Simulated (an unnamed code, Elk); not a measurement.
# Optical response of a layer of HfSeS (model structure), part 2 of 3

Aim: how much light one layer of HfSeS (model structure) absorbs, and at which energies. The structure is a model built here, which may or may not match a known phase. The cell is first relaxed with the unnamed code.

Elk 11.2.3 (patched build); DFT, PBE, all-electron APW+lo, Dirac cores, scalar-relativistic bands, independent-particle optical response without local fields.

So far: Starting point; Relaxation.

### Step 3. Ground state

First the ground state: is it a metal or has it a gap?

This step: DFT, PBE, all-electron APW+lo, Dirac cores, scalar-relativistic bands, ground state (Elk 11.2.3 (patched build)).

The cell differs from the one that the last finished run ended in (c 29.795 → 18.997 Å).

The input, elk.in:

```
tasks
  0
  120

xctype
  20

nempty
  30

lorbcnd
  .true.

rgkmax
  7.0

swidth
  0.0018375

maxscl
  100

epsengy
  1e-05

sppath
  './'

avec
  7.013382425748 0.000000005319 0.000000000000
  -10.520073643228 6.073767339175 0.000000000000
  0.000000000000 0.000000000000 35.899671222770

atoms
  3
  'Hf.in'
  1
  1.000000000000 0.000000000000 0.493763621900   0.000 0.000 0.000
  'Se.in'
  1
  1.000000000000 0.666666666667 0.579435666100   0.000 0.000 0.000
  'S.in'
  1
  1.000000000000 0.333333333333 0.420564333900   0.000 0.000 0.000

ngridk
  30 30 1
```

Run with:

```sh
> OMP_NUM_THREADS=4 elk
```

Numbers of over 12 decimals in the logs are rounded to 6 here.

The program printed:

```text
┌─────────────────────────┐
│ Elk code version 11.2.3 │
└─────────────────────────┘

All units are atomic (Hartree, Bohr, etc.)

┌─────────────────────────────────────────────────┐
│ Ground-state run starting from atomic densities │
└─────────────────────────────────────────────────┘

Lattice vectors :
   7.013382426      0.5319000000E-08   0.000000000
  -10.52007364       6.073767339       0.000000000
   0.000000000       0.000000000       35.89967122

Reciprocal lattice vectors :
  0.8958851689       1.551718633      -0.000000000
 -0.7845564288E-09   1.034479088       0.000000000
   0.000000000      -0.000000000      0.1750206922

Unit cell volume      :    1529.241744
Brillouin zone volume :   0.1622047099

Muffin-tin inner radius fraction :   0.1000000000E-01

Nuclei treated as point charges

Species : 1 (Hf)
 parameters loaded from : Hf.in
 name : hafnium
 nuclear charge    :   -72.00000000
 electronic charge :    72.00000000
 atomic mass :    325367.3659
 muffin-tin radius :    2.653903254
 number of radial points in muffin-tin :   1393
 inner part over the whole radius :   0.9977675347E-02
 number on inner part of muffin-tin    :    998
 approximate nuclear radius :   0.1000320365E-03
 number of mesh points to nuclear radius :    520
 atomic positions (lattice), magnetic fields (Cartesian) :
  1 :   0.00000000  0.00000000  0.00000000    0.00000000  0.00000000  0.00000000

Species : 2 (Se)
 parameters loaded from : Se.in
 name : selenium
 nuclear charge    :   -34.00000000
 electronic charge :    34.00000000
 atomic mass :    143935.2749
 muffin-tin radius :    2.380892588
 number of radial points in muffin-tin :    993
 inner part over the whole radius :   0.9999527664E-02
 number on inner part of muffin-tin    :    703
 approximate nuclear radius :   0.7785908700E-04
 number of mesh points to nuclear radius :    343
 atomic positions (lattice), magnetic fields (Cartesian) :
  1 :   0.00000000  0.66666667  0.08567204    0.00000000  0.00000000  0.00000000

Species : 3 (S)
 parameters loaded from : S.in
 name : sulphur
 nuclear charge    :   -16.00000000
 electronic charge :    16.00000000
 atomic mass :    58450.91931
 muffin-tin radius :    2.101944163
 number of radial points in muffin-tin :    793
 inner part over the whole radius :   0.9836327465E-02
 number on inner part of muffin-tin    :    553
 approximate nuclear radius :   0.6195814986E-04
 number of mesh points to nuclear radius :    251
 atomic positions (lattice), magnetic fields (Cartesian) :
  1 :   0.00000000  0.33333333  0.92680071    0.00000000  0.00000000  0.00000000

Total number of atoms per unit cell :    3
Total muffin-tin volume :    173.7307804
 ratio of muffin-tin to unit cell volume :   0.1136058319

Spin treatment :
 spin-unpolarised

Number of Bravais lattice symmetries :   24
Number of crystal symmetries         :    6
Crystal has no inversion symmetry
Complex Hermitian eigensolver will be used

k-point grid :     30    30     1
k-point offset :    0.000000000       0.000000000       0.000000000
k-point set is reduced with full crystal symmetry group
Total number of k-points :      166

Muffin-tin radius times maximum |G+k| :    7.000000000
 using average radius
Maximum |G+k| for APW functions       :    2.942519972
Maximum (1/2)|G+k|²                   :    4.329211892
Maximum |G| for potential and density :    12.00000000
Constant for pseudocharge density :    8
 order of it for each species :   15  15  15
 order of it for pair densities of each species (exact exchange by exxq0 0: 15) :   12  10   6
Radial integration step length :    1

G-vector grid sizes :     27    48   140
Number of G-vectors :    44831

Maximum angular momentum used for
 APW functions            :    8
 outer part of muffin-tin :    6
 inner part of muffin-tin :    2

Total nuclear charge    :   -122.0000000
Total core charge       :    74.00000000
Total valence charge    :    48.00000000
Total excess charge     :    0.000000000
Total electronic charge :    122.0000000

Effective Wigner radius, rₛ :    1.441039554

Number of empty states         :     90
Total number of valence states :    115
Total number of core states    :     74

Conduction state local-orbitals added automatically
Third-order local-orbitals added for an l without core states : F
Total number of local-orbitals :    194

Exchange-correlation functional :     20     0     0
 Perdew-Burke-Ernzerhof, Phys. Rev. Lett. 77, 3865 (1996)
 gradient requirement :    1
 generalised gradient approximation (GGA)

Smearing type :    3
 Fermi-Dirac
Smearing width :   0.1837500000E-02
Effective electronic temperature (K) :    580.2366081

Mixing type :    3
 Broyden mixing, J. Phys. A: Math. Gen. 17, L317 (1984)

Kohn-Sham potential initialised from atomic data

┌──────────────────────────────┐
│ Self-consistent loop started │
└──────────────────────────────┘

┌─────────────────┐
│ Loop number : 1 │
└─────────────────┘

Energies :
 Fermi                       :    -0.140721
 sum of occupied eigenvalues :     -10910.600794284
 electron kinetic            :      19776.148757812
 core electron kinetic       :      19018.069163187
 Coulomb                     :     -37280.312464286
 Coulomb potential           :     -30141.035289660
 nuclear-nuclear             :      2703.4626980093
 electron-nuclear            :     -49834.083280563
 Hartree                     :      9850.3081182670
 Madelung                    :     -22209.794819456
 xc potential                :     -545.71426243539
 exchange                    :     -416.91880168110
 correlation                 :     -6.617806
 electron entropic           :    -0.18058657686761E-09
 total energy                :     -17927.700314380

Density of states at Fermi energy :   0.2913829564E-05
 (states/Hartree/unit cell)

Estimated indirect band gap :   0.6002999999E-01
 from k-point 1 to k-point 16
Estimated direct band gap   :   0.9789231647E-01
 at k-point 1

Charges :
 core                        :    74.00000000
 valence                     :    48.00000000
 interstitial                :    5.210773947
 muffin-tins (core leakage)
  species : 1 (Hf)
   atom 1                    :    69.59204238     (  0.7511224140E-06)
  species : 2 (Se)
   atom 1                    :    32.67012407     (  0.6616018487E-04)
  species : 3 (S)
   atom 1                    :    14.52705961     (  0.1337533114E-03)
 total in muffin-tins        :    116.7892261
 total calculated charge     :    121.9983917
 total charge                :    122.0000000
 error                       :   0.1608320270E-02

┌─────────────────┐
│ Loop number : 2 │
└─────────────────┘

Energies :
 Fermi                       :    -0.140233
 sum of occupied eigenvalues :     -10910.662620494
 electron kinetic            :      19775.968373538
 core electron kinetic       :      19017.874119491
 Coulomb                     :     -37280.422687247
 Coulomb potential           :     -30140.724356635
 nuclear-nuclear             :      2703.4626980093
 electron-nuclear            :     -49834.614457137
 Hartree                     :      9850.7290718805
 Madelung                    :     -22210.060508929
 xc potential                :     -545.90663739729
 exchange                    :     -416.92283434552
 correlation                 :     -6.618003
 electron entropic           :    -0.21230416611637E-09
 total energy                :     -17927.995151287

Density of states at Fermi energy :   0.3458256277E-05
 (states/Hartree/unit cell)

Estimated indirect band gap :   0.5938804035E-01
 from k-point 1 to k-point 16
Estimated direct band gap   :   0.9699786581E-01
 at k-point 1

Charges :
 core                        :    74.00000000
 valence                     :    48.00000000
 interstitial                :    5.212470833
 muffin-tins (core leakage)
  species : 1 (Hf)
   atom 1                    :    69.60024539     (  0.7493835952E-06)
  species : 2 (Se)
   atom 1                    :    32.66600684     (  0.6618527462E-04)
  species : 3 (S)
   atom 1                    :    14.52127694     (  0.1338570515E-03)
 total in muffin-tins        :    116.7875292
 total calculated charge     :    121.9983942
 total charge                :    122.0000000
 error                       :   0.1605776094E-02

RMS change in Kohn-Sham potential (target) :   0.2851359263     (  0.1000000000E-05)
Absolute change in total energy (target)   :   0.2948369068     (  0.1000000000E-04)

[... 15 loops left out ...]

┌──────────────────┐
│ Loop number : 18 │
└──────────────────┘

Energies :
 Fermi                       :    -0.74081879411569E-01
 sum of occupied eigenvalues :     -10906.405769266
 electron kinetic            :      19778.376681756
 core electron kinetic       :      19017.271003876
 Coulomb                     :     -37282.173210393
 Coulomb potential           :     -30131.600858910
 nuclear-nuclear             :      2703.4626980093
 electron-nuclear            :     -49847.237933924
 Hartree                     :      9861.6020255218
 Madelung                    :     -22216.372780938
 xc potential                :     -553.18159211246
 exchange                    :     -417.00163643913
 correlation                 :     -6.623458
 electron entropic           :    -0.23828797776229E-06
 total energy                :     -17927.421623056

Density of states at Fermi energy :   0.6766590473E-02
 (states/Hartree/unit cell)

Estimated indirect band gap :   0.3088593836E-01
 from k-point 1 to k-point 16
Estimated direct band gap   :   0.6019918434E-01
 at k-point 1

Charges :
 core                        :    74.00000000
 valence                     :    48.00000000
 interstitial                :    5.244943027
 muffin-tins (core leakage)
  species : 1 (Hf)
   atom 1                    :    69.95319768     (  0.6969781623E-06)
  species : 2 (Se)
   atom 1                    :    32.51743049     (  0.6643012204E-04)
  species : 3 (S)
   atom 1                    :    14.28442880     (  0.1358534549E-03)
 total in muffin-tins        :    116.7550570
 total calculated charge     :    121.9985165
 total charge                :    122.0000000
 error                       :   0.1483521059E-02

RMS change in Kohn-Sham potential (target) :   0.9248230787E-07 (  0.1000000000E-05)
Absolute change in total energy (target)   :   0.1125044946E-05 (  0.1000000000E-04)

Convergence targets achieved

┌──────────────────┐
│ Loop number : 19 │
└──────────────────┘

Energies :
 Fermi                       :    -0.74081896238563E-01
 sum of occupied eigenvalues :     -10906.405770272
 electron kinetic            :      19778.376678267
 core electron kinetic       :      19017.271001584
 Coulomb                     :     -37282.173208900
 Coulomb potential           :     -30131.600853861
 nuclear-nuclear             :      2703.4626980093
 electron-nuclear            :     -49847.237935967
 Hartree                     :      9861.6020290576
 Madelung                    :     -22216.372781970
 xc potential                :     -553.18159467800
 exchange                    :     -417.00163638223
 correlation                 :     -6.623458
 electron entropic           :    -0.23828788794488E-06
 total energy                :     -17927.421624998

Density of states at Fermi energy :   0.6766587653E-02
 (states/Hartree/unit cell)

Estimated indirect band gap :   0.3088593993E-01
 from k-point 1 to k-point 16
Estimated direct band gap   :   0.6019918330E-01
 at k-point 1

Charges :
 core                        :    74.00000000
 valence                     :    48.00000000
 interstitial                :    5.244943078
 muffin-tins (core leakage)
  species : 1 (Hf)
   atom 1                    :    69.95319772     (  0.6969795123E-06)
  species : 2 (Se)
   atom 1                    :    32.51743050     (  0.6643012260E-04)
  species : 3 (S)
   atom 1                    :    14.28442871     (  0.1358534576E-03)
 total in muffin-tins        :    116.7550569
 total calculated charge     :    121.9985165
 total charge                :    122.0000000
 error                       :   0.1483521076E-02

┌──────────────────────────────┐
│ Self-consistent loop stopped │
└──────────────────────────────┘

Warning : core states of species 3 leak from the muffin-tin :   0.1358534576E-03

Wrote STATE.OUT
```

Hardware: 4 threads of Arm Neoverse V2, shared host.

This step gave:

| Item | Value |
| --- | --- |
| total energy | -17927 Ha |
| Fermi energy | -2.016 eV |
| DOS at the Fermi level | 2.49e-4 states/eV/cell |
| gap on the k-mesh | 0.8404 eV |
| direct gap on the mesh | 1.638 eV |

There is a gap, 0.84 eV on this mesh (points off the mesh can give less), so no carriers' term is needed.

### Step 4. Independent particles

With the density converged, the vertical transitions are summed over the zone.

This step: DFT, PBE, all-electron APW+lo, Dirac cores, scalar-relativistic bands, independent-particle optical response without local fields (Elk 11.2.3 (patched build)).

Edit elk.in of step 3 so:

```diff
@@ -1,4 +1,7 @@
 tasks
-  0
-  120
+  121
+
+optcomp
+  1 1
+  3 3
 
@@ -17,9 +20,7 @@
 swidth
-  0.0018375
+  0.0036749
 
-maxscl
-  100
-
-epsengy
-  1e-05
+wplot
+  400 100 0
+  0.0 0.55124
```

Run with:

```sh
> OMP_NUM_THREADS=4 elk
```

The program printed:

```text
┌─────────────────────────────────┐
│ Elk code version 11.2.3 started │
└─────────────────────────────────┘

Info(readinput): the functional depends on the density's gradient
 muffin-tin radial points multiplied by    2.00000
 (not where nrmtscf is given)

┌────────────────────┐
│ Current task : 121 │
└────────────────────┘
Info(checkmt): changed muffin-tin radius of species 1 (Hf) from   2.8000 to   2.6539
Info(checkmt): changed muffin-tin radius of species 2 (Se) from   2.4000 to   2.3809
Info(checkmt): changed muffin-tin radius of species 3 (S) from   2.2000 to   2.1019

Info(findsymcrys): atomic basis shift (lattice) :
   0.000000000       0.000000000      0.5062363781
See GEOMETRY.OUT for new atomic positions

Info(dielectric):
 dielectric tensor written to EPSILON_ij.OUT
 optical conductivity written to SIGMA_ij.OUT
 for components
  i = 1, j = 1
  i = 3, j = 3

┌──────────────────┐
│ Elk code stopped │
└──────────────────┘
```

Read-outs, printed or worked out from the files:

```
static polarisability along x : 5.667 Å
strongest absorbance peak     : 2.136 eV
peak absorbance               : 16.91 %
```

[end of part 2 of 3]

[Machine, clock and banner lines and Python warnings are left out of the logs.]

[Logs are printed without paths, hosts, clocks, repeated set-up lines and the standing remarks that a program may print on its own settings, such as how far it seeks lower states.]

[Hosts, paths, dates, database ids (printed as entryN), source tags and the programs' standing remarks are cut or masked in the printed files.]
